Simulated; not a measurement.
Two G0W0 runs on As2O3 (layers cut from the bulk crystal).

The cell holds 10 atoms: 4 As and 6 O. Cell: a = 8.198 Å, b = 4.633 Å, c = 27.500 Å, α = 90.0°, β = 90.0°, γ = 90.0°. It derives from As2O3. Vacuum lies along c.

```xyz
10
Lattice="8.1981 0.0000 0.0000 0.0000 4.6332 0.0000 0.0000 0.0000 27.5000" Properties=species:S:1:pos:R:3
As    7.7788    0.9807   12.6662
O     1.3513    0.7027   12.6770
O     7.1876    3.9581   13.1239
As    4.3197    3.0831   13.2843
O     3.8643    0.2045   13.3811
O     2.8046    2.5211   14.1189
As    2.3492    0.7665   14.2157
O     7.6794    1.6415   14.3761
O     5.3176    3.0193   14.8230
As    7.0882    3.2973   14.8338
```

The structure was relaxed with PBE-D3(BJ). The runs that relaxed it are not among those shown.

The first (start PBE, 2×4×1 mesh, 838 empty bands, screening to 50 eV, PAW set soft_1 files; 8 threads of Arm Neoverse V1, shared host) gave, on its mesh: starting gap 3.97 eV, G0W0 gap 6.59 eV, mean of 1 + 4πα/V (set by the cell height) 1.33, 13 min.

The second changes empty bands from 838 to 351 and screening cutoff (eV) from 50.0 to 28. What does it give?

It gave: starting gap 3.97 eV, G0W0 gap 6.80 eV, mean of 1 + 4πα/V (set by the cell height) 1.34, 2.4 min. The G0W0 gap moves by +0.21 eV, +0.00 eV from the start and +0.21 eV from the correction.

Limits: not at the basis limit; coarse mesh for a sheet; no spin-orbit coupling.

[Paths, hosts, dates, memory and timing lines, banners, echoed tables and standing remarks are left out of the program output.]

[Logs are printed without paths, hosts, clocks, repeated set-up lines and the standing remarks that a program may print on its own settings, such as how far it seeks lower states.]

[Runs of the session that timed out or met a known fault of the program may be left out.]

[Cells called generated may have been cut or substituted from an entry of the Crystallography Open Database or the Materials Project.]

[Hosts, paths, dates, database ids (printed as entryN), source tags and the programs' standing remarks are cut or masked in the printed files.]
